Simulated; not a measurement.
**Where V_S puts its levels in the gap of Li9S3N (Pm-3m)**

Wanted: the transition levels of a vacancy in Li9S3N (Pm-3m), from a cell of 104 host atoms with 1 S taken out.

Program: an electronic-structure code. Level of theory: place-levels on PBEsol runs: charge-transition levels and formation energies with image-charge correction and potential alignment at the atomic sites. Results are calculated unless marked as measured.

Most raw output is cut from this account.

### 1. The structure

The cell holds 103 atoms: 72 Li, 23 S and 8 N. Its edges and angles: a = 10.909 Å, b = 10.909 Å, c = 10.909 Å, α = 90.0°, β = 90.0°, γ = 90.0°. It derives from Li9S3N (space group Pm-3m). Nearest the centre at fractional (0.250, 0.500, 0.750): Li16 at 2.48 Å, Li19 at 2.48 Å, Li44 at 2.48 Å, Li40 at 2.48 Å, Li48 at 2.48 Å, Li41 at 2.48 Å, Li17 at 2.48 Å, Li21 at 2.48 Å.

Screening for the image-charge correction: ε∞ = 4.54, ε0 = 11.18, from a response run on this crystal (DFPT, PBEsol) at that run's own cell.

The cell's shortest repeat is 10.9 Å.

### 2. Charge states

Levels follow from differences of total energies between charge states, each relaxed by itself.

Each atom starts 0.05 Å or so off its site in a random direction: a symmetric start keeps its symmetry, and would miss off-centre moves and Jahn–Teller distortions. Forces are taken at one point at (¼, ¼, ¼). The cell holds 1 electron more than the neutral one, with a uniform background that keeps it neutral on the whole. The electron count is odd, so at least one spin is unpaired; this run locks the moment at 1 μB.

The sampling was tested on the host first: at the k-points planned (1x1x1 shifted 0.25 0.25 0.25) its energy lies 0.000 eV an atom from the dense-mesh value, under the bound of 0.02 eV set for this test; that bounds the host's error, not the defect's.

One state's input; the others differ in charge, spin, start and seed, and in occupations where the table says so.

qm1_M1.relax/input.yaml

```yaml
crystal:
  lattice:
    - [5.45472802, 0.0, 0.0]
    - [0.0, 5.45472802, 0.0]
    - [0.0, 0.0, 5.45472802]
  atoms:
    - { symbol: Li, position: [0.78303726, 0.21696274, 0.78303726] }
    - { symbol: Li, position: [0.21696274, 0.21696274, 0.21696274] }
    - { symbol: Li, position: [0.78303726, 0.78303726, 0.78303726] }
    - { symbol: Li, position: [0.21696274, 0.78303726, 0.21696274] }
    - { symbol: Li, position: [0.78303726, 0.21696274, 0.21696274] }
    - { symbol: Li, position: [0.78303726, 0.78303726, 0.21696274] }
    - { symbol: Li, position: [0.5, 0.5, 0.5] }
    - { symbol: Li, position: [0.21696274, 0.78303726, 0.78303726] }
    - { symbol: Li, position: [0.21696274, 0.21696274, 0.78303726] }
    - { symbol: S, position: [0.5, 0.5, 0.0] }
    - { symbol: S, position: [0.0, 0.5, 0.5] }
    - { symbol: S, position: [0.5, 0.0, 0.5] }
    - { symbol: "N", position: [0.0, 0.0, 0.0] }
  supercell: [2, 2, 2]
  defects: [{ vacancy: 50 }]
total_charge: -1
basis:
  ecutwfc: 420
  xc_grid: 2
hamiltonian:
  xc: pbesol
kpoints:
  mp_grid: { grid: [1, 1, 1], shift: [0.25, 0.25, 0.25] }
magnetization:
  spin_polarized: true
  initial_magnetization: 1
  spin_locking: { lock_magnetization: hard }
scf:
  occupations: { method: fixed }
  max_iter: 60
output:
  forces: true
  charged_corrections: { epsilon: 4.54, static_epsilon: 11.18 }
relax:
  f_tol: 0.02
  max_steps: 80
  random_displacement: { amplitude: 0.05, seed: 3786 }
checkpoint:
  write: "../qm1_M1.relax.run"
  compress: false
  write_wavefunctions: true
  write_every: 100000
```

Command:

```
dft run input.yaml --threads 4 --pin off --max-ram 7536MiB --backend cpu --events-out ev --progress --plain --runs-dir out
```

Defect states can disperse in a cell of this size, so the energy is taken again at a 2×2×2 shifted mesh, on the relaxed structure.

The run of this state that the levels use, under PBEsol:

qm1_M1.point/input.yaml

```yaml
crystal:
  checkpoint: "../qm1_M1.relax.run"
  host: checkpoint
total_charge: -1
basis:
  ecutwfc: 420
  xc_grid: 2
hamiltonian:
  xc: pbesol
kpoints:
  mp_grid: { grid: [2, 2, 2], shift: [0.5, 0.5, 0.5] }
magnetization:
  spin_polarized: true
  initial_magnetization: 1
  spin_locking: { lock_magnetization: hard }
scf:
  occupations: { method: fermi_dirac, width: 0.01 }
  max_iter: 60
output:
  forces: true
  eigenvalues: true
  charged_corrections:
    epsilon: 4.54
    static_epsilon: 11.18
    defect_position: [0.25, 0.5, 0.75]
  eigenstates: { localisation: true }
  populations: true
  efg: {}
checkpoint:
  read: "../qm1_M1.relax.run"
  write: "../qm1_M1.point.run"
  compress: false
  write_wavefunctions: false
  write_every: 100000
```

Relaxations under PBEsol at one point at (¼, ¼, ¼); times on 4 threads of Intel Xeon 6975P-C (Granite Rapids), shared host:

| charge | moment (μB) | occupations | outcome | steps | largest displacement against the far atoms (Å) | time |
| --- | --- | --- | --- | --- | --- | --- |
| −1 | 1 | fixed | converged | 4 | 0.11 | 1.9 min |
| 0 | 0 | fixed | converged | 4 | 0.12 | 51 s |
| +1 | 1 | fixed | converged | 4 | 0.18 | 1.8 min |
| +2 | 0 | fixed | converged | 5 | 0.26 | 67 s |

Single points under PBEsol at a 2×2×2 shifted mesh; times on 4 threads of Intel Xeon 6975P-C (Granite Rapids), shared host:

| charge | moment (μB) | occupations | outcome | time |
| --- | --- | --- | --- | --- |
| −1 | 1 | fermi-dirac | converged | 4.9 min |
| 0 | 0 | fermi-dirac | converged | 1.7 min |
| +1 | 1 | fermi-dirac | converged | 3.6 min |
| +2 | 0 | fermi-dirac | converged | 1.7 min |

Distances (Å) from the ideal centre to the nearest atoms after relaxation with PBEsol:

| charge | moment (μB) | 1. | 2. | 3. | 4. | 5. | 6. |
| --- | --- | --- | --- | --- | --- | --- | --- |
| −1 | 1 | Li 2.45 | Li 2.45 | Li 2.46 | Li 2.46 | Li 2.46 | Li 2.47 |
| 0 | 0 | Li 2.45 | Li 2.45 | Li 2.46 | Li 2.46 | Li 2.47 | Li 2.47 |
| +1 | 1 | Li 2.58 | Li 2.58 | Li 2.58 | Li 2.59 | Li 2.59 | Li 2.59 |
| +2 | 0 | Li 2.73 | Li 2.73 | Li 2.74 | Li 2.74 | Li 2.74 | Li 2.74 |

### 3. place-levels, PBEsol

A charged cell interacts with its images and the background, and its potential has another zero than the host's. place-levels removes the first by a point-charge model, screened by the static dielectric constant since the ions have relaxed around the charge, and the second by comparing potentials at atoms far from the defect.

The host is a run of the defect-free crystal in the same cutoffs, grids and k-points, so that basis and sampling errors cancel in part in the differences. Its band edges come from a run of the primitive cell that searches the zone for them. Chemical potentials are energies per atom of S (S12 rings, Pnnm, not the stable S8 form), run with the same functional and cutoff.

levels.point.yaml

```yaml
host:
  run: host.point.run
  levels_from: { run: edges.point.run }
states: [qm1_M1.point.run, q0.point.run, qp1_M1.point.run, qp2.point.run]
geometry_from:
  qm1_M1.point.run: qm1_M1.relax.run
  q0.point.run: q0.relax.run
  qp1_M1.point.run: qp1_M1.relax.run
  qp2.point.run: qp2.relax.run
  host.point.run: host.relax.run
chemical_potentials:
  S:
    energy: -884.879081
    dataset: "<sha256 of the dataset>"
epsilon: 4.54
static_epsilon: 11.18
vertical:
  - { from: qm1_M1.point.run, to: qm1_M1.point_neutral.run }
  - { from: qp1_M1.point.run, to: qp1_M1.point_neutral.run }
  - { from: qp2.point.run, to: qp2.point_neutral.run }
```

Command:

```
dft place-levels levels.point.yaml -- --threads 4 --pin off --max-ram 7536MiB
```

It took 0.48 s on 4 threads of Intel Xeon 6975P-C (Granite Rapids), shared host.

Under PBEsol the gap is 2.37 eV, (+2/+1) 0.57, (+1/0) 1.26, (0/−1) 2.43 (outside the gap) (with band filling) eV.

Levels between the charges placed, in eV above the valence top:

|  | gap (eV) | (+2/+1) | (+1/0) | (0/−1) |
| --- | --- | --- | --- | --- |
| PBEsol | 2.37 | 0.57 | 1.26 | 2.43 |

Corrections by state:

| charge | moment (μB) | image terms and alignment (eV) | band filling (eV) | ε used | over the lowest of its charge, as the program ranks them, band filling apart (eV) |
| --- | --- | --- | --- | --- | --- |
| +2 | 0.0 | 0.343 | - | 11.18 | 0.000 |
| +1 | 1.0 | 0.004 | - | 11.18 | 0.000 |
| 0 | 0.0 | 0.000 | - | - | 0.000 |
| −1 | 1.0 | 0.291 | -0.583 | 11.18 | 0.000 |

The charged structures listed were also run neutral, and place-levels reads from each pair, by the potential or the spins, how wide the charge is by which they differ; that can be the carrier of either run.

| charge | rms radius (Å) | spread where it is widest against the cell (Å) | wide from (Å) | reading |
| --- | --- | --- | --- | --- |
| +2 | 2.8 | 1.61 | 1.89 | narrow |
| +1 | 2.3 | 1.40 | 1.89 | narrow |
| −1 | 9.1 | 5.27 | 1.89 | wide |

The neutral runs of these pairs need not share the spin of the lowest neutral state, and very wide values only mean spread over the cell.

From the program's caveats on the states, each cut to its opening words:

- charge +2: it parts from the run that its charge is read beside by 2 carriers, of which the mean alone is read, by its potential at epsilon 4.54, taken for that of held [...]
- charge +2: its displacements don't fall off away from the defect: farther atoms stand 0.018 Å off the host's places
- charge −1 (1 μB): it parts from the run at its places by a charge that spreads by about 5.3 Å along one vector (1.9 Å or more is wide), by its potential at epsilon 4.54, taken [...]
- charge −1 (1 μB): a band-filling correction moves a carrier to the host's band edge, which changes its energy by -0.583 eV
- charge −1 (1 μB): its displacements don't fall off away from the defect: farther atoms stand 0.01 Å off the host's places

Chemical potentials of the elements' reference phases, run alike. Formation energies (elemental references), with the Fermi level at the valence top and at the conduction bottom (gap 2.37 eV):

| charge | at valence top (eV) | at conduction bottom (eV) | correction included (eV) |
| --- | --- | --- | --- |
| +2 | 2.81 | 7.54 | 0.34 |
| +1 | 3.37 | 5.74 | 0.00 |
| 0 | 4.63 | 4.63 | 0.00 |
| −1 | 7.06 | 4.70 | -0.29 |

| Fermi level (eV) | lowest formation energy (eV) |
| --- | --- |
| 0.00 | 2.81 |
| 0.21 | 3.24 |
| 0.43 | 3.67 |
| 0.64 | 4.02 |
| 0.86 | 4.23 |
| 1.07 | 4.45 |
| 1.29 | 4.63 |
| 1.51 | 4.63 |
| 1.72 | 4.63 |
| 1.94 | 4.63 |
| 2.15 | 4.63 |
| 2.37 | 4.63 |

### 4. The same at the relaxations' own k-points

The relaxations' own energies give the levels at their sampling, for comparison.

levels.relax_mesh.yaml

```yaml
host:
  run: host.relax.run
  levels_from: { run: edges.relax.run }
states: [qm1_M1.relax.run, q0.relax.run, qp1_M1.relax.run, qp2.relax.run]
chemical_potentials:
  S:
    energy: -884.879081
    dataset: "<sha256 of the dataset>"
```

Command:

```
dft place-levels levels.relax_mesh.yaml -- --threads 4 --pin off --max-ram 7536MiB
```

Run time: 0.27 s. Hardware: 4 threads.

Levels between neighbouring charges, in eV above the valence top:

|  | gap (eV) | (+2/+1) | (+1/0) | (0/−1) |
| --- | --- | --- | --- | --- |
| one point at (¼, ¼, ¼) | 2.37 | 0.57 | 1.26 | 2.43 |
| a 2×2×2 shifted mesh | 2.37 | 0.57 | 1.26 | 2.43 |

Going from one point at (¼, ¼, ¼) to a 2×2×2 shifted mesh moves the levels that carry no band-filling term by up to 0.00 eV and formation energies against the elements by up to 0.00 eV; band-filling terms, which differ between samplings, are in these energies.

### 5. Placing the levels, LDA

LDA on the same structure is run to see how far the result rests on the functional, though not on the errors that semilocal functionals share; the sampling changes too, to one point at (¼, ¼, ¼), so differences hold both changes.

qm1_M1.lda/input.yaml

```yaml
crystal:
  checkpoint: "../qm1_M1.relax.run"
  host: checkpoint
total_charge: -1
basis:
  ecutwfc: 420
  xc_grid: 2
hamiltonian:
  xc: lda
kpoints:
  mp_grid: { grid: [1, 1, 1], shift: [0.25, 0.25, 0.25] }
magnetization:
  spin_polarized: true
  initial_magnetization: 1
  spin_locking: { lock_magnetization: hard }
scf:
  occupations: { method: fermi_dirac, width: 0.01 }
  max_iter: 60
output:
  forces: true
  eigenvalues: true
  charged_corrections:
    epsilon: 4.54
    static_epsilon: 11.18
    defect_position: [0.25, 0.5, 0.75]
checkpoint:
  write: "../qm1_M1.lda.run"
  compress: false
  write_wavefunctions: false
  write_every: 100000
```

Wall time 41 s (4 threads); peak memory 3.8 GiB.

levels.lda.yaml

```yaml
host:
  run: host.lda.run
  levels_from: { run: edges.lda.run }
states: [qm1_M1.lda.run, q0.lda.run, qp1_M1.lda.run, qp2.lda.run]
geometry_from:
  qm1_M1.lda.run: qm1_M1.relax.run
  q0.lda.run: q0.relax.run
  qp1_M1.lda.run: qp1_M1.relax.run
  qp2.lda.run: qp2.relax.run
  host.lda.run: host.relax.run
chemical_potentials:
  S:
    energy: -869.479588
    dataset: "<sha256 of the dataset>"
```

Command:

```
dft place-levels levels.lda.yaml -- --threads 4 --pin off --max-ram 7536MiB
```

The job ended after 0.26 s (4 threads).

Under LDA the gap is 2.36 eV, (+2/+1) 0.78, (+1/0) 1.29, (0/−1) 2.40 (outside the gap) (with band filling) eV.

### 6. Cost and result

Levels between neighbouring charges, in eV above each run's own valence top:

|  | gap (eV) | (+2/+1) | (+1/0) | (0/−1) | CPU time a state at this stage (restarts are quicker than cold starts) |
| --- | --- | --- | --- | --- | --- |
| PBEsol, 2×2×2 shifted mesh | 2.37 | 0.57 | 1.26 | 2.43 | 11 min |
| LDA on PBEsol structures, (¼, ¼, ¼) | 2.36 | 0.78 | 1.29 | 2.40 | 99 s |

### 7. What came out

```json
{"gap of the host": "2.37 eV (PBEsol)", "level (plus 2/plus 1)": "0.57 eV above the valence top", "level (plus 1/0)": "1.26 eV above the valence top", "level (0/minus 1)": "2.43 eV above the valence top, past the conduction bottom (3.01 eV above the valence top without the band-filling term)", "lowest of the charges placed, just above the valence top (0.02 eV)": "+2", "lowest of the charges placed, just below the conduction bottom (0.02 eV)": "0", "lowest formation energy at mid-gap of the charges run, elemental references": "4.56 eV"}
```

Of the charges placed (−1, 0, +1 and +2), the lowest changes at 0.57 eV (+2/+1) and 1.26 eV (+1/0) above the valence top, in a gap of 2.37 eV. Charges above +2 were not placed, so these runs say nothing of levels that involve them. States placed: +2 at 0 μB; +1 at 1 μB; 0 at 0 μB; −1 at 1 μB. Other spin states or structures, where not listed, weren't placed. The program finds carriers beyond a band edge of the host and adds a band-filling term at charge −1 (-0.58 eV); steps to such a charge show no bound level, and a defect level inside a band would be read the same way. Going from one point at (¼, ¼, ¼) to a 2×2×2 shifted mesh moves the levels that carry no band-filling term by up to 0.00 eV and formation energies against the elements by up to 0.00 eV; band-filling terms, which differ between samplings, are in these energies. Limits: PBEsol makes the gap too small and tends to spread out bound carriers; where a gas molecule sets a chemical potential or the host's formation energy, its binding is uncorrected.

[Logs are printed without paths, hosts, clocks, repeated set-up lines and the standing remarks that a program may print on its own settings, such as how far it seeks lower states.]

[Hosts, paths, dates, database ids (printed as entryN), source tags and the programs' standing remarks are cut or masked in the printed files.]

[Where a table of states has a column of steps, it counts the stored structures, which are thinned; the runs took as many ionic steps or more.]

[A defect's name tells the site on which it was built; relaxed atoms can leave that site.]

[For some hosts the program warned that the k-mesh of the response run may be too coarse for force constants and the static dielectric constant; such warnings are not shown here.]
